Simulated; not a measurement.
**CaF2 (Fluorite, Fm-3m) under biaxial strain in the (111) plane**

Aim: how do the optical modes of CaF2 (Fluorite, Fm-3m) shift and split under this strain?

Method: DFT LDA, scalar-relativistic, plane waves, PAW; PAW set soft_1.

**1. Starting point**

It takes space group Fm-3m (No. 225, cubic). The conventional cell has a = 5.462 Å, b = 5.462 Å, c = 5.462 Å, α = 90.00°, β = 90.00°, γ = 90.00°. Nearest to F lie 4 Ca at 2.37 Å. Ca has 8 F at 2.37 Å nearest. Farther neighbours and most contacts between anions are not listed.

**2. Bringing the structure to rest**

The cell and atoms are relaxed, since residual forces and stress would shift the frequencies.

input.yaml reads:

```yaml
crystal:
  lattice:
    - [0.0, 2.731, 2.731]
    - [2.731, 0.0, 2.731]
    - [2.731, 2.731, 0.0]
  atoms:
    - { symbol: F, position: [0.25, 0.25, 0.25] }
    - { symbol: F, position: [0.75, 0.75, 0.75] }
    - { symbol: Ca, position: [0.0, 0.0, 0.0] }
kpoints:
  mp_grid: { grid: [8, 8, 8] }
hamiltonian:
  xc: lda
  pseudopotentials: { kind: paw, paw: { folder: soft_1 }, xc_functional: pbe }
scf:
  occupations: { method: gaussian, width: 0.02 }
output:
  forces: true
  stress: true
  eigenvalues: true
  write_density: true
  write_potential: true
  elf: true
  volumetric_format: npy
relax:
  adjacent_minimum: "off"
  f_tol: 0.005
  max_steps: 80
  cell: { stress_tol: 0.05 }
```

Launch:

```sh
$ dft run input.yaml --threads 4 --pin off --max-ram 10240MiB --backend cpu --events-out ev --progress --plain --runs-dir out
```

Numbers of over 12 decimals in the logs are rounded to 6 here.

The log of the run:

```text
Engine: dft, x86_64-unknown-linux-gnu
Pseudopotentials: kind: paw
Pseudopotential: F, paw, valence charge 7, recommended cutoff 420 eV (normal), soft_1/F.paw
Pseudopotential: Ca, paw, valence charge 10, recommended cutoff 420 eV (normal), soft_1/Ca.paw
Functional definition: SPW92
  exchange = slater_x
  correlation = pw_c
Crystal: 3 atoms, lattice volume = 40.738 Å³
Basis set: ecut = 420 eV, 821 PW (Γ)
Bands: 16, of which v1, the nominal top of the filled ones, is band 12 counted from 1 (11 counted from 0)
Symmetry: 48 space group operations
Space group: Fm-3m (ITA 225), of the structure as read, at distance tolerance 3.4e-5 Å
k-points: 29 of 512
Non-local potential: F, projectors of the file, l = 0: 2, l = 1: 2, l = 2: 1
Non-local potential: Ca, projectors of the file, l = 0: 3, l = 1: 2, l = 2: 2
PAW form: soft (Blöchl's): semilocal exchange-correlation on the pseudo side does not see the compensation charge
PAW frozen core: F, regenerated for the run's functional, and the local potential with it (the file was generated under x = pbe(κ = 0.804, μ = 0.219515), c = pbe(β = 0.066725))
PAW frozen core: Ca, regenerated for the run's functional, and the local potential with it (the file was generated under x = pbe(κ = 0.804, μ = 0.219515), c = pbe(β = 0.066725))
PAW one-centre angular grid: F, 110 points (default); XC on 64 Gauss nodes
PAW one-centre angular grid: Ca, 110 points (default); XC on 64 Gauss nodes
Initial density: superposition of atomic densities (chi_scale 0.1, normalization cell, long waves kept (reshape's long-wave potential 0.00 eV rms))
Initial wavefunctions: pseudopotential atomic-orbital guess
Functional: x = slater, c = lda
SCF iter   1: F=—  HF=-3370.083689 eV  |F-HF|=—  |Δ(HF+E_count)|=         —  Δρ=1.79e-1  dr2=1.23e1  ethr=3.10e-3  ⟨swp⟩=6.4  Hψ=2934  notcnv=0
preconditioner: auto → none  [insulator: Δε(μ)=3.983 eV  Ē_g=15.540 eV  σ=0.020 eV  W_gap=1.00  n_scr=14 (ndim 8)  ℏωp=27.3 eV  f_vac=0.000  D(μ)=0.00/eV (n_scr^D=0)  ε∞_Penn≈4.1]
SCF iter   2: F=—  HF=-3366.688719 eV  |F-HF|=—  |Δ(HF+E_count)|=    3.39e0  Δρ=4.38e-2  dr2=4.16e-1  ethr=3.10e-3  ⟨swp⟩=3.9  Hψ=1337  notcnv=0
SCF iter   3: F=—  HF=-3366.593305 eV  |F-HF|=—  |Δ(HF+E_count)|=   9.54e-2  Δρ=1.06e-2  dr2=2.67e-2  ethr=1.73e-3  ⟨swp⟩=2.1  Hψ=764  notcnv=0
SCF iter   4: F=—  HF=-3366.600297 eV  |F-HF|=—  |Δ(HF+E_count)|=   6.99e-3  Δρ=1.59e-3  dr2=9.69e-4  ethr=1.11e-4  ⟨swp⟩=3.0  Hψ=901  notcnv=0
SCF iter   5: F=—  HF=-3366.600597 eV  |F-HF|=—  |Δ(HF+E_count)|=   2.99e-4  Δρ=2.95e-4  dr2=2.40e-5  ethr=4.04e-6  ⟨swp⟩=2.1  Hψ=930  notcnv=0
SCF iter   6: F=—  HF=-3366.600589 eV  |F-HF|=—  |Δ(HF+E_count)|=   7.85e-6  Δρ=3.20e-5  dr2=2.43e-7  ethr=9.98e-8  ⟨swp⟩=2.0  Hψ=807  notcnv=0
SCF iter   7: F=-3366.600589 eV  HF=-3366.600589 eV  |F-HF|=7.21e-9  |Δ(HF+E_count)|=   6.06e-8  Δρ=3.74e-6  dr2=7.89e-9  ethr=4.17e-10  ⟨swp⟩=8.4  Hψ=3232  notcnv=0
SCF 1 converged in 7 iterations: F = -3366.600589 eV  dr2 = 7.89e-9
  greatest PAW one-centre occupation: 0.996 electrons in one spin orbital (limit 2), on the Ca atom at site 2 (counted from 0), in its partial waves of l = 0
relax step   1: F+E_penalty+E_count = -3366.60058861 eV  Δ(F+E_penalty+E_count) = +0.000e0 eV  max|allowed force component| = 4.240e-18 eV/Å  Δτ_max = 0.0000 Å  P = -6.478 GPa  Ω = 40.738 Å³  (7 SCF iters, dr2 threshold 1.00e-7 eV, accepted)
Crystal: 3 atoms, lattice volume = 38.184 Å³
Basis set: ecut = 420 eV, 725 PW (Γ)
Initial density: handed on by an earlier stage of this run
Initial wavefunctions: those handed on with the density
iter 1 solved again at ethr=5.97e-5 eV; its pass at ethr=3.10e-3 eV (dr2=1.43e-2 eV) is discarded
SCF iter   1: F=—  HF=-3366.675612 eV  |F-HF|=—  |Δ(HF+E_count)|=         —  Δρ=4.82e-3  dr2=1.45e-2  ethr=5.97e-5  ⟨swp⟩=1.1  Hψ=2887  notcnv=0
preconditioner: auto → none  [insulator: Δε(μ)=7.235 eV  Ē_g=18.392 eV  σ=0.020 eV  W_gap=1.00  n_scr=14 (ndim 8)  ℏωp=28.2 eV  f_vac=0.088  D(μ)=0.00/eV (n_scr^D=0)  ε∞_Penn≈3.3]
SCF iter   2: F=—  HF=-3366.670104 eV  |F-HF|=—  |Δ(HF+E_count)|=   5.51e-3  Δρ=3.87e-3  dr2=2.86e-3  ethr=5.97e-5  ⟨swp⟩=2.8  Hψ=872  notcnv=0
SCF iter   3: F=—  HF=-3366.669449 eV  |F-HF|=—  |Δ(HF+E_count)|=   6.55e-4  Δρ=1.21e-3  dr2=5.36e-4  ethr=1.19e-5  ⟨swp⟩=2.0  Hψ=895  notcnv=0
SCF iter   4: F=—  HF=-3366.669310 eV  |F-HF|=—  |Δ(HF+E_count)|=   1.39e-4  Δρ=3.12e-4  dr2=2.08e-5  ethr=2.23e-6  ⟨swp⟩=2.0  Hψ=743  notcnv=0
SCF iter   5: F=—  HF=-3366.669311 eV  |F-HF|=—  |Δ(HF+E_count)|=   8.24e-7  Δρ=3.60e-5  dr2=2.26e-7  ethr=1.25e-9  ⟨swp⟩=8.0  Hψ=3434  notcnv=0
SCF iter   6: F=-3366.669311 eV  HF=-3366.669311 eV  |F-HF|=2.52e-9  |Δ(HF+E_count)|=   1.18e-7  Δρ=2.92e-6  dr2=2.89e-9  ethr=9.43e-10  ⟨swp⟩=5.8  Hψ=2668  notcnv=0
SCF 2 converged in 6 iterations: F = -3366.669311 eV  dr2 = 2.89e-9
relax step   2: F+E_penalty+E_count = -3366.66931082 eV  Δ(F+E_penalty+E_count) = -6.872e-2 eV  max|allowed force component| = 3.778e-17 eV/Å  Δτ_max = 0.0000 Å  P = -0.798 GPa  Ω = 38.184 Å³  energy of the carried Pulay correction = +8.255e-3 eV  (6 SCF iters, dr2 threshold 3.00e-7 eV, accepted)
Crystal: 3 atoms, lattice volume = 37.851 Å³
iter 1 solved again at ethr=1.06e-6 eV; its pass at ethr=3.10e-3 eV (dr2=2.55e-4 eV) is discarded
SCF iter   1: F=—  HF=-3366.671281 eV  |F-HF|=—  |Δ(HF+E_count)|=         —  Δρ=6.37e-4  dr2=2.57e-4  ethr=1.06e-6  ⟨swp⟩=2.1  Hψ=2850  notcnv=0
preconditioner: auto → none  [insulator: Δε(μ)=7.354 eV  Ē_g=18.523 eV  σ=0.020 eV  W_gap=1.00  n_scr=14 (ndim 8)  ℏωp=28.3 eV  f_vac=0.092  D(μ)=0.00/eV (n_scr^D=0)  ε∞_Penn≈3.3]
SCF iter   2: F=—  HF=-3366.671181 eV  |F-HF|=—  |Δ(HF+E_count)|=   1.00e-4  Δρ=4.95e-4  dr2=4.79e-5  ethr=1.06e-6  ⟨swp⟩=2.0  Hψ=891  notcnv=0
SCF iter   3: F=—  HF=-3366.671170 eV  |F-HF|=—  |Δ(HF+E_count)|=   1.02e-5  Δρ=1.76e-4  dr2=1.05e-5  ethr=2.00e-7  ⟨swp⟩=2.0  Hψ=783  notcnv=0
SCF iter   4: F=—  HF=-3366.671168 eV  |F-HF|=—  |Δ(HF+E_count)|=   2.73e-6  Δρ=4.41e-5  dr2=4.21e-7  ethr=4.37e-8  ⟨swp⟩=2.0  Hψ=631  notcnv=0
SCF iter   5: F=-3366.671168 eV  HF=-3366.671168 eV  |F-HF|=2.33e-9  |Δ(HF+E_count)|=   8.53e-9  Δρ=4.99e-6  dr2=4.65e-9  ethr=1.25e-9  ⟨swp⟩=8.4  Hψ=3013  notcnv=0
SCF 3 converged in 5 iterations: F = -3366.671168 eV  dr2 = 4.65e-9
relax step   3: F+E_penalty+E_count = -3366.67116772 eV  Δ(F+E_penalty+E_count) = -1.857e-3 eV  max|allowed force component| = 5.050e-17 eV/Å  Δτ_max = 0.0000 Å  P = +0.094 GPa  Ω = 37.851 Å³  energy of the carried Pulay correction = +9.372e-3 eV  (5 SCF iters, dr2 threshold 3.00e-7 eV, accepted)
[...]
relax step   4: F+E_penalty+E_count = -3366.67106057 eV  Δ(F+E_penalty+E_count) = +1.072e-4 eV  max|allowed force component| = 3.547e-17 eV/Å  Δτ_max = 0.0000 Å  P = -0.001 GPa  Ω = 37.886 Å³  energy of the carried Pulay correction = +9.255e-3 eV  (4 SCF iters, dr2 threshold 2.21e-8 eV, accepted)
[...]
relax step   5: F+E_penalty+E_count = -3366.66516117 eV  Δ(F+E_penalty+E_count) = +5.899e-3 eV  max|allowed force component| = 4.240e-17 eV/Å  Δτ_max = 0.0000 Å  P = -0.343 GPa  Ω = 37.886 Å³  stress off target by 3.43e-1 GPa  SCF on the basis re-selected at this cell (its energy is not comparable with the rows above)  (6 SCF iters)
[...]
relax step   6: F+E_penalty+E_count = -3366.66570481 eV  Δ(F+E_penalty+E_count) = -5.436e-4 eV  max|allowed force component| = 4.703e-17 eV/Å  Δτ_max = 0.0000 Å  P = +0.004 GPa  Ω = 37.760 Å³  energy of the carried Pulay correction = +4.104e-4 eV  (4 SCF iters, dr2 threshold 2.95e-7 eV, accepted)
iter 1 solved again at ethr=8.86e-7 eV; its pass at ethr=3.10e-3 eV (dr2=2.13e-4 eV) is discarded
SCF iter   1: F=—  HF=-3366.665324 eV  |F-HF|=—  |Δ(HF+E_count)|=         —  Δρ=2.85e-5  dr2=7.75e-8  ethr=8.86e-7  ⟨swp⟩=2.2  Hψ=3951  notcnv=0
eigensolver tolerance schedule: the retry pair's looser diagonalisation over-reported the residual by 2742.42 of it (diagonalisation noise at 3.62 of the residual, at the tolerance the schedule requests for it); recorded, not acted on — ethr = c·dr2/N_el stays at c = 1.0e-1
preconditioner: auto → none  [insulator: Δε(μ)=7.379 eV  Ē_g=18.548 eV  σ=0.020 eV  W_gap=1.00  n_scr=14 (ndim 8)  ℏωp=28.3 eV  f_vac=0.092  D(μ)=0.00/eV (n_scr^D=0)  ε∞_Penn≈3.3]
SCF iter   2: F=—  HF=-3366.665324 eV  |F-HF|=—  |Δ(HF+E_count)|=   1.41e-7  Δρ=1.21e-5  dr2=1.90e-8  ethr=3.23e-10  ⟨swp⟩=2.3  Hψ=845  notcnv=0
SCF iter   3: F=—  HF=-3366.665324 eV  |F-HF|=—  |Δ(HF+E_count)|=   1.52e-9  Δρ=5.25e-6  dr2=4.95e-9  ethr=7.92e-11  ⟨swp⟩=2.0  Hψ=629  notcnv=0
SCF iter   4: F=—  HF=-3366.665324 eV  |F-HF|=—  |Δ(HF+E_count)|=   1.39e-9  Δρ=1.14e-6  dr2=2.91e-10  ethr=2.06e-11  ⟨swp⟩=2.0  Hψ=783  notcnv=0
SCF iter   5: F=-3366.665324 eV  HF=-3366.665324 eV  |F-HF|=4.55e-13  |Δ(HF+E_count)|=  6.50e-11  Δρ=2.17e-7  dr2=5.82e-12  ethr=1.00e-12  ⟨swp⟩=4.0  Hψ=2212  notcnv=0
SCF 7 converged in 5 iterations: F = -3366.665324 eV  dr2 = 5.82e-12
relax step   7: F+E_penalty+E_count = -3366.66532405 eV  Δ(F+E_penalty+E_count) = +3.808e-4 eV  max|allowed force component| = 5.050e-17 eV/Å  Δτ_max = 0.0000 Å  P = -0.009 GPa  Ω = 37.760 Å³  stress off target by 8.85e-3 GPa  SCF on the basis re-selected at this cell (its energy is not comparable with the rows above)  (5 SCF iters)
basis re-selected at this cell: Δ(F+E_penalty+E_count) = +3.808e-4 eV, ΔP = -0.013 GPa vs the last step (what re-selecting the basis moved, of the pressure what is left beyond the Pulay correction that the steps carried, after the strain that the cell walked since its last selection, with what the two solves' SCF thresholds leave and, on support functions, any second-order correction that the steps lacked; it is no m [...]
SCF converged after 5 iterations
Free energy (F): -3366.665324 eV
Harris-Foulkes:  -3366.665324 eV  (|F-HF|=4.55e-13)
Internal energy: -3366.665324 eV  (E = F + TS)
E sigma→0 (E₀):  -3366.665324 eV
Fermi energy:    7.353778 eV
--- Per-component energies (eV) ---
  E_band       = -173.708034
  E_kinetic    = 650.170018
  E_local      = -1737.758395  (includes V_loc(G=0)·N_el)
  E_nonlocal   = 272.366246
  E_hartree    = 609.317918
  E_xc         = -278.946263
  E_vxc        = -355.805440  (∫ρ·V_xc dr)
  E_paw        = -1207.081408  (= ΣΔE_a)
  E_vpaw       = -221.317700  (= ΣTr[D̂ρ^β])
  E_aug_tail   = 0.001427  (compensation charges beyond the density's cutoff)
  E_ewald      = -1675.244536
  E_core_change = 0.509669  (= ΣΔE_core)
  E_smearing   = -0.000000  (= −TS)
  E_closure    = -0.000000  (closes the sum)
  Σ components = -3366.665324   (vs F -3366.665324, Δ=0.00e0)
--- Forces (eV/Å), atoms counted from 1 ---
  atom   1  F     -0.00000000     0.00000000     0.00000000
  atom   2  F      0.00000000    -0.00000000    -0.00000000
  atom   3  Ca    -0.00000000     0.00000000    -0.00000000
  max |Σ_I F_I| component: 1.16e-17 eV/Å
--- Stress (GPa, compression-positive) ---
       -0.008848       0.000000      -0.000000
        0.000000      -0.008848       0.000000
       -0.000000       0.000000      -0.008848
  P = ⅓ Tr σ = -0.0088 GPa (-0.088 kbar)
--- Band table (eV; the first three rows and the last of 29) ---
  k-point 0: bands = [... 8 lower, 1.2480, 3.3924, 3.3924, 3.3924, 11.0432, 12.9857, 12.9857, 15.4658]
  k-point 1: bands = [... 8 lower, 1.4060, 3.1872, 3.3106, 3.3106, 11.4616, 13.0275, 13.0275, 15.2935]
  k-point 2: bands = [... 8 lower, 1.7776, 2.7606, 3.1069, 3.1069, 12.3835, 13.1244, 13.1244, 15.0115]
  k-point 28: bands = [... 8 lower, 2.5204, 2.5204, 3.3390, 3.5610, 12.1030, 13.6812, 13.9825, 13.9825]
--- Relaxed structure (5 steps of the walk, 5 accepted, 2 SCFs on fresh bases) ---
  F+E_penalty+E_count = -3366.66532405 eV   max|allowed force component| = 5.050e-17 eV/Å   (the final SCF, on the basis selected at the relaxed cell)
  cell:  # Å, volume = 37.7599 Å³
    - [0, 2.662769, 2.662769]
    - [2.662769, 0, 2.662769]
    - [2.662769, 2.662769, 0]
  atoms:
    - { symbol: F, position: [0.250000, 0.250000, 0.250000] }
    - { symbol: F, position: [0.75, 0.75, 0.75] }
    - { symbol: Ca, position: [0, 0, 0] }
```

The job ended after 7.5 s (4 threads of Intel Xeon at 2.50GHz (Skylake/Cascade Lake), shared host; peak memory 0.33 GiB).

Relaxation path:

```csv
step,energy less that of the first step (eV),largest force component (eV/Å),pressure (GPa),volume (Å³)
1,0.0000,0.0000,-6.48,40.74
2,-0.0687,0.0000,-0.80,38.18
3,-0.0706,0.0000,0.09,37.85
4,-0.0705,0.0000,0.00,37.89
5*,-0.0646,0.0000,-0.34,37.89
6,-0.0651,0.0000,0.00,37.76
7*,-0.0647,0.0000,-0.01,37.76
```

Relaxation steps marked * repeat the geometry before them on a plane-wave basis chosen anew for their cell, so energy and pressure can jump there.

The run keeps the 48 symmetry operations that it works with, so distortions that break them were not tested.

```csv
"conventional cell, symmetrised",before,after,change
a (Å),5.462,5.326,-2.5 %
b (Å),5.462,5.326,-2.5 %
c (Å),5.462,5.326,-2.5 %
volume (Å³/atom),13.58,12.59,-7.3 %
```

Final coordinates:

```
F Ca
1.0
     0.00000    2.66277    2.66277
     2.66277    0.00000    2.66277
     2.66277    2.66277    0.00000
F Ca
2 1
Direct
  0.25000 0.25000 0.25000
  0.75000 0.75000 0.75000
  0.00000 0.00000 0.00000
```

Numbers from this step:

```
pressure          : -0.008848 GPa
gap on the k-mesh : 7.379 eV
volume per atom   : 12.59 Å³
```

Valence density in the ac plane of a cell with a along [110], b along [-110] and c along [001] of the cube at fractional y = 0.000, with atoms of F and Ca within 0.2 Å of it. It is the smooth field of the valence electrons, not physical close to the nuclei.

Ten even steps from '0' (0 e/Å³) to '9' (12 e/Å³), each cell a mean:
```
420000000243100000013
100001000111000110001
000036300000001551000
000059500000002882000
000023100000001330000
000000000000000000000
000000000000000000000
000000000000000000000
000001000000000110000
000036300000001551000
000059500000002882000
000023100000001331000
210000000122000000012
530000000354100000014
```
Columns run along a (7.5 Å), rows up along c (5.3 Å), edges of the conventional cell, whose origin can differ from the input's. Atoms in or near the plane, at fractional coordinates: F at (0.25, 0.25), F at (0.75, 0.25), F at (0.25, 0.75), F at (0.75, 0.75), Ca at (0.00, 0.00), Ca at (0.50, 0.00).

Electrostatic potential energy in the ac plane of a cell with a along [110], b along [-110] and c along [001] of the cube at fractional y = 0.000, with atoms of F and Ca within 0.2 Å of it. With pseudopotentials it is smooth inside the atoms' cores, unlike the true potential.

Values in eV, 8 rows by 16 columns, each cell a mean:
```
-40 -17   4   8   7   7  -7 -35 -40 -17   4   8   7   7  -7 -35
  1   5   3 -27 -33  -6   7   2   1   5   3 -27 -33  -6   7   2
 10  11   7 -17 -23   0  11  10  10  11   7 -17 -23   0  11  10
 11  11  11  11  10  11  11  11  11  11  11  11  10  11  11  11
 11  11  11   9   7  11  11  11  11  11  11   9   7  11  11  11
  9  10   5 -26 -32  -5  10   9   9  10   5 -26 -32  -5  10   9
 -7   2   5 -18 -24  -1   5  -4  -7   2   5 -18 -24  -1   5  -4
-46 -24   3  10  10   6 -11 -43 -46 -24   3  10  10   6 -11 -43
```
Columns run along a (7.5 Å; values clipped at the 3rd and 97th percentile), rows up along c (5.3 Å), edges of the conventional cell, whose origin can differ from the input's. Atoms in or near the plane, at fractional coordinates: F at (0.25, 0.25), F at (0.75, 0.25), F at (0.25, 0.75), F at (0.75, 0.75), Ca at (0.00, 0.00), Ca at (0.50, 0.00).

ELF in the ac plane of a cell with a along [110], b along [-110] and c along [001] of the cube at fractional y = 0.000, with atoms of F and Ca within 0.2 Å of it. It is the smooth field of the valence electrons, not physical close to the nuclei.

Ten even steps from '_' (0.00) to '@' (0.84), each cell a mean:
```
@@@@**..::--::..**@@@@@@%%--..----..--%%@@
@@##::--##%%##----##@@@@++::**%%%%++::++%%
--..::##@@%%@@##::::==--..==@@%%%%%%==..--
____==%%%%**%%%%--______..**@@####@@**..__
____--##@@@@@@##--______..++%%@@@@%%++..__
____..==**##**==..________--++****++::____
________......________________....________
______..::--::..__________..::----::..____
____::**%%%%%%**::______..==##%%%%##==..__
____==%%@@%%@@%%--______..**@@%%%%@@**..__
____--%%%%**%%%%--______..**@@####@@**..__
##==::**@@@@@@++..==##**::--%%@@@@%%--::**
@@%%==::++**++..==@@@@@@##::--****--::##@@
@@@@##......__..##@@@@@@@@--__....__==@@@@
```
Columns run along a (7.5 Å), rows up along c (5.3 Å), edges of the conventional cell, whose origin can differ from the input's. Atoms in or near the plane, at fractional coordinates: F at (0.25, 0.25), F at (0.75, 0.25), F at (0.25, 0.75), F at (0.75, 0.75), Ca at (0.00, 0.00), Ca at (0.50, 0.00).

In this step the volume went from 13.58 to 12.59 Å³/atom.

**3. Tight relaxation**

Phonons need small forces and stress, so the relaxation is finished with tight tolerances on 8×8×8 k points.

input.yaml, the sections that differ from step 2:

```yaml
crystal:
  lattice:
    - [0.0, 2.6627689184, 2.6627689184]
    - [2.6627689184, 0.0, 2.6627689184]
    - [2.6627689184, 2.6627689184, 0.0]
  atoms:
    - { symbol: F, position: [0.25, 0.25, 0.25] }
    - { symbol: F, position: [0.75, 0.75, 0.75] }
    - { symbol: Ca, position: [0.0, 0.0, 0.0] }
scf:
  occupations: { method: fixed }
output:
  forces: true
  stress: true
  eigenvalues: true
relax:
  adjacent_minimum: "off"
  f_tol: 0.001
  max_steps: 60
  cell: { stress_tol: 0.01 }
# kpoints, hamiltonian: as in step 2
```

The log of the run:

```text
[...]
Crystal: 3 atoms, lattice volume = 37.760 Å³
Basis set: ecut = 420 eV, 725 PW (Γ)
Bands: 16, of which v1, the nominal top of the filled ones, is band 12 counted from 1 (11 counted from 0)
Symmetry: 48 space group operations
[...]
k-points: 29 of 512
[...]
--- Relaxed structure (1 steps of the walk, 1 accepted, 1 SCFs on fresh bases) ---
[...]
cell:  # Å, volume = 37.7599 Å³
    - [0.0, 2.6627689184, 2.6627689184]
    - [2.6627689184, 0.0, 2.6627689184]
    - [2.6627689184, 2.6627689184, 0.0]
  atoms:
    - { symbol: F, position: [0.250000, 0.250000, 0.250000] }
    - { symbol: F, position: [0.75, 0.75, 0.75] }
    - { symbol: Ca, position: [0.0, 0.0, 0.0] }
[key lines of the parts left out:]
SCF converged after 6 iterations
Free energy (F): -3366.665324 eV
Fermi energy:    3.664293 eV
P = ⅓ Tr σ = -0.0088 GPa (-0.088 kbar)
```

Run time: 2.3 s. Hardware: 4 threads; peak memory 0.32 GiB; 6.1 s of CPU time.

Little changed from the start: no atom moved by 0.005 Å and no cell edge by 0.1 %.

Numbers from this step:

```yaml
pressure: -0.008845 GPa
```

The forces vanish by symmetry and the pressure is -0.009 GPa, within the tolerances set. The cell now holds 12.59 Å³/atom.

[end of part 1 of 3]

[Logs are printed without paths, hosts, clocks, repeated set-up lines and the standing remarks that a program may print on its own settings, such as how far it seeks lower states.]

[Hosts, paths, dates, database ids (printed as entryN), source tags and the programs' standing remarks are cut or masked in the printed files.]
